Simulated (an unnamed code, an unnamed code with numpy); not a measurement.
## Rb2Te: Seebeck coefficient, 900 K against p-type doping, fitted and tested on a withheld row

System: Rb2Te, 2 Rb and 1 Te in the cell, space group Fm-3m. Cell as run: a = 5.844, b = 5.844, c = 5.844 Å, angles 60.0, 60.0, 60.0°, 3 atoms. From the study “Rb2Te: band edges, effective masses and transport”.

Method: DFT LDA, scalar-relativistic, plane waves, PAW (unnamed code). Settings shared by all rows: cutoff 420 eV. Semilocal functionals usually give gaps that are too small, and light masses that are too light along with them. Spin–orbit coupling is left out, which can shift and split bands of the heavier elements.

Boltzmann transport in rigid bands with a constant relaxation time, without phonon drag. Mean of the diagonal.

Computed values, one withheld:

```
p-type doping (cm⁻³)  Seebeck coefficient, 900 K (μV/K)
            1.000e17                                  ?
            1.000e18                              895.1
            3.000e18                              800.9
            1.000e19                              697.2
            3.000e19                              602.5
            1.000e20                              498.7
            3.000e20                              403.9
            1.000e21                              299.6
```

**Question.** What Seebeck coefficient, 900 K should the row at p-type doping = 1.000e17 cm⁻³ hold? Fit a suitable law to the other rows.

**Law.** For a non-degenerate semiconductor the Seebeck coefficient moves by (k/e) ln 10 = 198 μV/K for each decade of carriers, a straight line in log10 n. Only rows with |S| over 200 μV/K (a picked bound, near the onset of degeneracy) and past any maximum of |S| are used. In symbols, S = c0 + c1 log10 n, with Seebeck coefficient, 900 K in μV/K.

**Fit.** Least squares on 7 rows: the means are 19.4901 for log10 n and 599.7 for the value; the sums about the means are Sxx = 7.00091 and Sxy = -1389.69. So c1 = Sxy/Sxx = -198.501 and c0 = 599.7 − c1 × 19.4901 = 4468.52.

```
p-type doping (cm⁻³)  log10 n  computed     fit  computed − fit
            1.000e18       18     895.1  895.50           -0.40
            3.000e18   18.477     800.9  800.82            0.08
            1.000e19       19     697.2  697.00            0.20
            3.000e19   19.477     602.5  602.32            0.18
            1.000e20       20     498.7  498.50            0.20
            3.000e20   20.477     403.9  403.82            0.08
            1.000e21       21     299.6  300.00           -0.40
```

The slope is -199 μV/K a decade, 100 % of the non-degenerate 198.

**Prediction.** At p-type doping = 1.000e17 cm⁻³, log10 n = 17, so the law predicts 1094.00 μV/K. The computed value is 1042.5 μV/K, 51.50 below the prediction (4.7 % of it). The row lies beyond the fitted rows, so this is an extrapolation. The miss is 200 times the rms residual of the fit, 0.25.

So the prediction fails: the law follows the fitted rows but not this one.

Measured cost of this study's runs, whether or not they are used above (unnamed code, LDA, Rb2Te, 3 atoms, cutoff 420 eV), all on 1 × NVIDIA GB200 (shared by up to 2 runs) with 16 threads of Arm Neoverse V2, shared host:

| run | k-mesh | dense mesh | runs | wall time |
| --- | --- | --- | --- | --- |
| SCF | 4×4×4 | – | 1 | 1.3 s |
| cell relaxation | 6×6×6 | – | 3 | 1.6 to 2.7 s each |
| SCF, dense-mesh levels and bands, from a saved state | 6×6×6 | 10×10×10 | 1 | 1.9 s |
| SCF and states at listed k-points, from a saved state | 6×6×6 | – | 1 | 1.3 s |

Each time is that of one step. Some steps read the files of earlier runs, which need not all be listed here.

[Launcher and loader lines and one remark on files are left out of these logs.]

[Logs are printed without paths, hosts, clocks, repeated set-up lines and the standing remarks that a program may print on its own settings, such as how far it seeks lower states.]

[Hosts, paths, dates, database ids (printed as entryN), source tags and the programs' standing remarks are cut or masked in the printed files.]
